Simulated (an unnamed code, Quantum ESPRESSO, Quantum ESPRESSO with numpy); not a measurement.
# MgO: band edges in two programs

Aim: do two plane-wave programs agree on the gap, masses and deformation potentials of MgO?

Program: Quantum ESPRESSO 7.5 and the unnamed code. Level of theory: DFT PBEsol, scalar-relativistic, plane waves, PseudoDojo norm-conserving pseudopotentials. Results are calculated unless marked as measured.

Report form: the programs' logs are mostly left out.

## 1. The structure

Symmetry: P6_3/mmc, No. 194, hexagonal system. Conventional cell: a = 3.492 Å, b = 3.492 Å, c = 4.194 Å, α = 90.00°, β = 90.00°, γ = 120.00°. Nearest to Mg lie 5 O at 2.02 to 2.10 Å. Nearest to O lie 5 Mg at 2.02 to 2.10 Å. Farther neighbours and most contacts between anions are not listed.

## 2. Ground state, Quantum ESPRESSO

The self-consistent density of the unstrained cell, on which its band runs build.

scf.in reads:

```
&CONTROL
  calculation = 'scf'
  prefix      = 'x'
  outdir      = './tmp'
  pseudo_dir  = './pseudo'
  tprnfor     = .true.
  tstress     = .true.
/
&SYSTEM
  ibrav       = 0
  nat         = 4
  ntyp        = 2
  ecutwfc     = 84.0
  occupations = 'fixed'
  nbnd        = 18
/
&ELECTRONS
  conv_thr         = 1.0d-12
  mixing_beta      = 0.7
  electron_maxstep = 100
/
ATOMIC_SPECIES
 Mg     24.3050  Mg.upf
 O      15.9990  O.upf
CELL_PARAMETERS angstrom
     3.492436128    0.000000000    0.000000000
    -1.746218064    3.024538408    0.000000000
     0.000000000    0.000000000    4.194192828
ATOMIC_POSITIONS crystal
 Mg     0.666666667   0.333333333   0.750000000
 Mg     0.333333333   0.666666667   0.250000000
 O      0.666666667   0.333333333   0.250000000
 O      0.333333333   0.666666667   0.750000000
K_POINTS automatic
 9 9 6 0 0 0
```

On the command line:

```console
$ OMP_NUM_THREADS=1 mpirun -n 4 pw.x -nk 4 -in scf.in > scf.out
```

Numbers from this step:

```yaml
free_energy: -4131.0874 eV
energy_per_atom: -1032.7719 eV
volume_per_atom: 11.08 Å³
pressure: 0.01067 GPa
gap_on_the_ground_state_mesh: 3.305 eV
```

At this level the gap is 3.31 eV on the k-mesh of the self-consistent run, which can miss the band edges.

## 3. Bands over the whole zone, Quantum ESPRESSO

A mesh of 18×18×14 points at fixed density shows where the extrema lie and feeds the interpolation.

nscf.in, as its differences from scf.in of step 2:

```diff
@@ -1,3 +1,4 @@
 &CONTROL
-  calculation = 'scf'
+  verbosity = 'high'
+  calculation = 'nscf'
   prefix      = 'x'
@@ -5,6 +6,5 @@
   pseudo_dir  = './pseudo'
-  tprnfor     = .true.
-  tstress     = .true.
 /
 &SYSTEM
+  nbnd = 26
   ibrav       = 0
@@ -14,5 +14,6 @@
   occupations = 'fixed'
-  nbnd        = 18
 /
 &ELECTRONS
+  diago_full_acc = .true.
+  diago_thr_init = 1.0d-9
   conv_thr         = 1.0d-12
@@ -34,2 +35,2 @@
 K_POINTS automatic
- 9 9 6 0 0 0
+ 18 18 14 0 0 0
```

On the command line:

```console
$ OMP_NUM_THREADS=1 mpirun -n 4 pw.x -nk 4 -in nscf.in > nscf.out
```

Numbers from this step:

* gap on the band mesh: 3.305 eV

## 4. Effective masses, Quantum ESPRESSO

Central differences along 13 directions give the curvature at each extremum. Two step lengths are used, which the caption names.

bands.in, as its differences from nscf.in of step 3:

```diff
@@ -2,3 +2,3 @@
   verbosity = 'high'
-  calculation = 'nscf'
+  calculation = 'bands'
   prefix      = 'x'
@@ -34,3 +34,12 @@
  O      0.333333333   0.666666667   0.750000000
-K_POINTS automatic
- 18 18 14 0 0 0
+K_POINTS crystal
+ 159
+   0.000000000  0.000000000  0.000000000 1
+   0.004446708 -0.002223354  0.000000000 1
+   0.000000000  0.003850962  0.000000000 1
+   0.000000000  0.000000000  0.005340212 1
+   0.003144297  0.001150893  0.000000000 1
+   0.003144297 -0.004295190  0.000000000 1
+   0.003144297 -0.001572149  0.003776100 1
+   0.003144297 -0.001572149 -0.003776100 1
+      [... 151 more points cut here ...]
```

On the command line:

```console
$ OMP_NUM_THREADS=1 mpirun -n 4 pw.x -nk 4 -in bands.in > bands.out
```

Numbers from this step:

- gap: 3.305 eV
- least direct gap at the extrema: 3.305 eV

Principal masses from central differences at 0.008 and 0.03 1/Å; none where several bands meet, where no mass tensor could be fitted or where the gap at the point is too small for a parabola; 0.04 and 0.08 1/Å away from Γ, extrapolated to zero step, since the plane-wave count jumps with k. Band extrema:

```
      band  point      k1      k2    k3  valleys in the zone  degeneracy  E - E_VBM (eV)  direct gap there (eV)  m1 (m_e)  m2 (m_e)  m3 (m_e)  DOS mass of one valley (m_e)  conductivity mass (m_e)  non-parabolicity (1/eV)
conduction      Γ       0       0     0                    1           1           3.305                  3.305     0.337     0.337     0.371                         0.348                    0.348                        -
   valence      Γ       0       0     0                    1           1               0                  3.305     0.393      2.03      2.04                          1.18                     0.85                        -
   valence      H  0.3333  0.3333  -0.5                    2           2         -0.3733                  8.373         -         -         -                             -                        -                        -
```

Cartesian directions of the cell. Directional masses, by row:

```
      band  point  branch from the edge  offset from the edge (eV)  m along 100 (m_e)  m along 010 (m_e)  m along 001 (m_e)  m along 110 (m_e)  m along 101 (m_e)  m along 011 (m_e)  m along 111 (m_e)
conduction      Γ                     1                          0              0.337              0.337              0.371              0.337              0.353              0.353              0.348
   valence      Γ                     1                          0               2.02               2.02              0.391               2.02               0.66               0.66              0.852
   valence      H                     1                          0               2.54               2.54               1.06               2.54               5.78               5.78               9.12
   valence      H                     2                          0               2.54               2.54               1.06               2.54              0.858              0.858              0.956
```

The refined gap is 3.305 eV, within a few meV of the value on the ground-state mesh.

## 5. Transport from the interpolated bands, Quantum ESPRESSO

Boltzmann transport with one relaxation time: doping only moves the chemical potential, and τ drops out of the Seebeck and Hall coefficients.

This step: DFT PBEsol, scalar-relativistic, plane waves, PseudoDojo norm-conserving pseudopotentials (Quantum ESPRESSO with numpy post-processing).

Numbers from this step:

```
hole density-of-states mass at 300 K     : 1.26 m_e, all valleys
electron density-of-states mass at 300 K : 0.353 m_e, all valleys; rough where light
gap used                                 : 3.305 eV
```

Mean of the diagonal. Seebeck coefficient against n-type doping:

```
n-type doping (cm^-3)  300 K (μV/K)  600 K (μV/K)  900 K (μV/K)
               1.0e17          -556          -648          -702
               1.0e18          -359          -450          -504
               3.0e18          -268          -357          -410
               1.0e19          -174          -257          -309
               3.0e19          -102          -172          -220
               1.0e20         -50.3         -95.8          -133
               3.0e20         -25.8         -50.7         -74.7
               1.0e21         -12.7         -24.9             -
```

Mean of the diagonal. The Seebeck coefficient by p-type doping:

```
p-type doping (cm^-3)  300 K (μV/K)  600 K (μV/K)  900 K (μV/K)
               1.0e17           722           838           947
               1.0e18           524           639           749
               3.0e18           430           545           654
               1.0e19           328           442           551
               3.0e19           238           350           458
               1.0e20           151           254           360
               3.0e20          90.6           181           280
               1.0e21          53.9           135           214
```

Settings: bands on 18×18×14 points, 1883 star functions (5 a point), sums on 108×108×77; no shift of the gap.

The thermal density-of-states mass of electrons, 0.35 mₑ, agrees with 0.35 mₑ from the curvature and the valley count.

## 6. Deformation potentials, Quantum ESPRESSO

Levels of different cells share no zero. Differences between bands need none; single edges are taken against the potential at the nuclei and a deep semicore band.

This step gave:

```yaml
modulus_for_uniform_scaling_voigt: 130.9 GPa
conduction_volume_potential: -1.589 eV, from the deepest semicore band
valence_volume_potential: 3.47 eV, from the deepest semicore band
longitudinal_constants: 182.2, 182.2, 259.1 GPa, along x, y and z of the run's Cartesian frame, ions relaxed
effective_acoustic_potentials: 1.51, 4.13 eV, electrons and holes, as the scattering model takes them: the volume part, with a shear part where a uniaxial potential or b and d were obtained; below cubic symmetry the r.m.s. over the strain directions that were run, each counted once
bulk_modulus: 130.6 GPa
volume_deformation_potential_of_the_gap: -5.059 eV, dE_gap/dlnV
pressure_coefficient_of_the_gap: 38.3 meV/GPa
```

Central differences at +-0.01; hydro per unit volume strain; mean over a degenerate set; potential at the nuclei: smooth potential under a Gaussian of 0.2 Å, mean over atoms; neither reference gives absolute potentials. Deformation, by row:

```
strain        band  point  kx (Å⁻¹)  ky (Å⁻¹)  kz (Å⁻¹)  dE/d(strain), from the electrostatic potential at the nuclei (eV)  the same from the deepest semicore band (eV)  lowest branch less the mean (eV)  highest branch less the mean (eV)
 hydro  conduction      Γ         0         0         0                                                             -3.013                                        -1.589                                 -                                  -
 hydro     valence      Γ         0         0         0                                                              2.046                                          3.47                                 -                                  -
    xx  conduction      Γ         0         0         0                                                             -3.309                                        -1.847                                 -                                  -
    xx     valence      Γ         0         0         0                                                              1.127                                         2.589                                 -                                  -
    zz  conduction      Γ         0         0         0                                                             -2.417                                        -1.067                                 -                                  -
    zz     valence      Γ         0         0         0                                                              3.885                                         5.235                                 -                                  -
```

One per cent more volume, by uniform scaling, moves the gap of 3.31 eV by -51 meV.

## 7. Zone-centre phonons and dielectric response, Quantum ESPRESSO

Polar scattering is set by the two dielectric constants and the longitudinal optical modes, which linear response at the zone centre gives.

This step: DFT PBEsol, scalar-relativistic, plane waves, PseudoDojo norm-conserving pseudopotentials (Quantum ESPRESSO 7.5).

ph.in reads:

```
phonons
&INPUTPH
  prefix = 'x'
  outdir = './tmp'
  fildyn = 'g.dyn'
  tr2_ph = 1.0d-16
  epsil  = .true.
/
0.000000000 0.000000000 0.000000000
```

scf.in is that of step 2.

On the command line:

```console
$ OMP_NUM_THREADS=1 mpirun -n 4 ph.x -nk 4 -in ph.in > ph.out
```

ε∞:

```
3.04 0.00 0.00
0.00 3.04 0.00
0.00 0.00 3.06
```

Born charge (rows field, columns displacement), before the sum rule (e), principal values of the symmetric part by kind of site:

```
atom  atoms with these values    low  middle   high   mean
 Mg1                        2   1.78    1.78   2.02   1.86
  O3                        2  -2.02   -1.78  -1.78  -1.86
```

In full for Mg1:

```
1.78 0.00 0.00
0.00 1.78 0.00
0.00 0.00 2.02
```

Normalised displacements of the dynamical-matrix file; no sum rule. Modes at Γ, with each element's share of the kinetic energy (negative means imaginary):

```
mode  frequency (cm⁻¹)  symmetry  Mg %  O %
   1             -36.3    E_1u I    61   39
   2             -36.3    E_1u I    61   39
   3              49.0    A_2u I    60   40
   4             286.0    E_2g R    74   26
   5             286.0    E_2g R    74   26
   6             374.2    A_2u I    40   60
   7             410.1      B_1g    99    1
   8             490.6    E_1u I    39   61
   9             490.6    E_1u I    39   61
  10             499.3    E_2g R    26   74
  11             499.3    E_2g R    26   74
  12             533.1      B_1g     1   99
```

Displacements in mode 2 (-36.3 cm⁻¹), the largest set to 1:
```
Mg1 0.00 1.00 0.00
Mg2 0.00 1.00 0.00
O3  0.00 0.99 0.00
O4  0.00 0.99 0.00
```

Displacements in mode 8 (490.6 cm⁻¹), the largest set to 1:
```
Mg1  0.00  0.65  0.00
Mg2  0.00  0.65  0.00
O3   0.00 -1.00  0.00
O4   0.00 -1.00  0.00
```

The three lowest modes stand at up to 49 cm⁻¹ in size, where pure translations would give zero.

## 8. Modes, infrared intensities and the static constant, Quantum ESPRESSO

The dynamical matrix is diagonalised with the sum rule, and the modes' dipoles give the ionic part of the static constant.

dynmat.in reads:

```
&INPUT
  fildyn = 'g.dyn'
  asr    = 'simple'
  fileig = 'dynmat.eig'
  lperm  = .true.
/
```

On the command line:

```console
$ dynmat.x -in dynmat.in > dynmat.out
```

Unit eigenvectors of the mass-weighted matrix after the sum rule; no LO-TO term. Modes at Γ, with each element's share of the kinetic energy:

```
mode  frequency (cm⁻¹)  symmetry  Mg %  O %
   1               0.0    E_1u I    60   40
   2               0.0    E_1u I    60   40
   3               0.0    A_2u I    60   40
   4             288.9    E_2g R    74   26
   5             288.9    E_2g R    74   26
   6             371.6    A_2u I    40   60
   7             406.1      B_1g    99    1
   8             491.4    E_1u I    40   60
   9             491.4    E_1u I    40   60
  10             499.7    E_2g R    26   74
  11             499.7    E_2g R    26   74
  12             532.0      B_1g     1   99
```

Displacements in mode 5 (288.9 cm⁻¹), the largest set to 1:
```
Mg1 -0.04  1.00  0.00
Mg2  0.04 -1.00  0.00
O3   0.03 -0.74  0.00
O4  -0.03  0.74  0.00
```

Displacements in mode 11 (499.7 cm⁻¹), the largest set to 1:
```
Mg1  0.07  0.49  0.00
Mg2 -0.07 -0.49  0.00
O3   0.14  1.00  0.00
O4  -0.14 -1.00  0.00
```

Each mode apart, no LO-TO term. Infrared lines, with heights relative to the strongest:

```
position (cm⁻¹)  lines merged   label  IR intensity, relative
            289             2  E_2g R                     0.0
            372             1  A_2u I                      64
            406             1    B_1g                     0.0
            491             2  E_1u I                     100
            500             2  E_2g R                     0.0
            532             1    B_1g                     0.0
```

ε₀ (ions relaxed, fixed cell):

```
6.06 0.00 0.00
0.00 6.06 0.00
0.00 0.00 9.85
```

The highest mode in this list at Γ, 532.0 cm⁻¹, is mostly motion of O (99 % of the kinetic energy). The infrared spectrum is led by the line at 491 cm⁻¹ (E_1u I), followed by 372 (A_2u I).

## 9. Bands over the whole zone, the unnamed code

This step: DFT PBEsol, scalar-relativistic, plane waves, PseudoDojo norm-conserving pseudopotentials (unnamed code).

input.yaml reads:

```yaml
crystal:
  lattice:
    - [3.492436128, 0.0, 0.0]
    - [-1.746218064, 3.024538408, 0.0]
    - [0.0, 0.0, 4.194192828]
  atoms:
    - { symbol: Mg, position: [0.6666666667, 0.3333333333, 0.75] }
    - { symbol: Mg, position: [0.3333333333, 0.6666666667, 0.25] }
    - { symbol: O, position: [0.6666666667, 0.3333333333, 0.25] }
    - { symbol: O, position: [0.3333333333, 0.6666666667, 0.75] }
kpoints:
  mp_grid: { grid: [9, 9, 6] }
  band_path:
    path:
      - [[0.0, 0.0, 0.0], [0.5, 0.0, 0.0], [0.33333333, 0.33333333, 0.0], [0.0, 0.0, 0.0], [0.0, 0.0, 0.5], [0.5, 0.0, 0.5], [0.33333333, 0.33333333, 0.5], [0.0, 0.0, 0.5]]
      - [[0.5, 0.0, 0.5], [0.5, 0.0, 0.0]]
      - [[0.33333333, 0.33333333, 0.5], [0.33333333, 0.33333333, 0.0]]
    npoints: 8
hamiltonian:
  xc: pbesol
  pseudopotentials: { kind: nc, accuracy: standard }
scf:
  occupations: { method: gaussian, width: 0.01 }
  n_extra_bands: 10
output:
  eigenvalues: true
  boltztrap: { nscf_kmesh: [18, 18, 14] }
basis:
  ecutwfc: 1142.88
checkpoint:
  read: start.run
  write: ck
  compress: false
  write_wavefunctions: false
  write_every: 100000
```

On the command line:

```console
$ dft run input.yaml --threads 4 --pin off --max-ram 9216MiB --backend cpu --events-out ev --progress --plain --runs-dir out
```

Run time: 12 s. Hardware: 4 threads; peak memory 0.86 GiB.

This step gave:

| Property | Result |
| --- | --- |
| free energy | -4131.0917 eV |
| energy per atom | -1032.7729 eV |
| direct gap on the ground-state mesh | 3.305 eV |

The electronic bands at the labelled points (eV, zero at the Fermi level of the run; v1 is the highest filled band, c1 the lowest empty one):

```
    point     v4     v3     v2     v1    c1    c2
        Γ  -3.37  -2.45  -2.45  -1.65  1.65  7.69
  halfway  -3.72  -3.27  -2.27  -2.13  3.61  8.36
        M  -3.98  -3.62  -2.95  -2.17  5.20  7.29
  halfway  -3.87  -3.64  -3.07  -2.37  5.35  7.60
        K  -3.84  -3.46  -3.46  -2.54  5.50  7.23
  halfway  -4.00  -3.19  -2.35  -2.27  4.04  8.35
        Γ  -3.37  -2.45  -2.45  -1.65  1.65  7.69
  halfway  -3.25  -2.64  -2.59  -2.59  2.74  6.65
        A  -2.93  -2.93  -2.93  -2.93  4.68  4.68
  halfway  -3.06  -3.06  -2.58  -2.58  5.16  5.16
        L  -3.18  -3.18  -2.46  -2.46  5.52  5.52
  halfway  -3.71  -3.71  -2.17  -2.17  5.90  5.90
        H  -4.13  -4.13  -2.03  -2.03  6.35  6.35
  halfway  -3.28  -3.28  -2.41  -2.41  5.33  5.33
        A  -2.93  -2.93  -2.93  -2.93  4.68  4.68
jump to L  -3.18  -3.18  -2.46  -2.46  5.52  5.52
  halfway  -3.76  -3.37  -2.50  -2.27  5.31  6.12
        M  -3.98  -3.62  -2.95  -2.17  5.20  7.29
jump to H  -4.13  -4.13  -2.03  -2.03  6.35  6.35
  halfway  -4.79  -3.08  -2.50  -2.50  5.74  6.99
        K  -3.84  -3.46  -3.46  -2.54  5.50  7.23
```

The path shows a direct gap of 3.31 eV (valence top at Γ, conduction bottom at Γ).

(Continued in part 2 of 2.)

[Launcher and loader lines and one remark on files are left out of these logs.]

[Logs are printed without paths, hosts, clocks, repeated set-up lines and the standing remarks that a program may print on its own settings, such as how far it seeks lower states.]

[Hosts, paths, dates, database ids (printed as entryN), source tags and the programs' standing remarks are cut or masked in the printed files.]
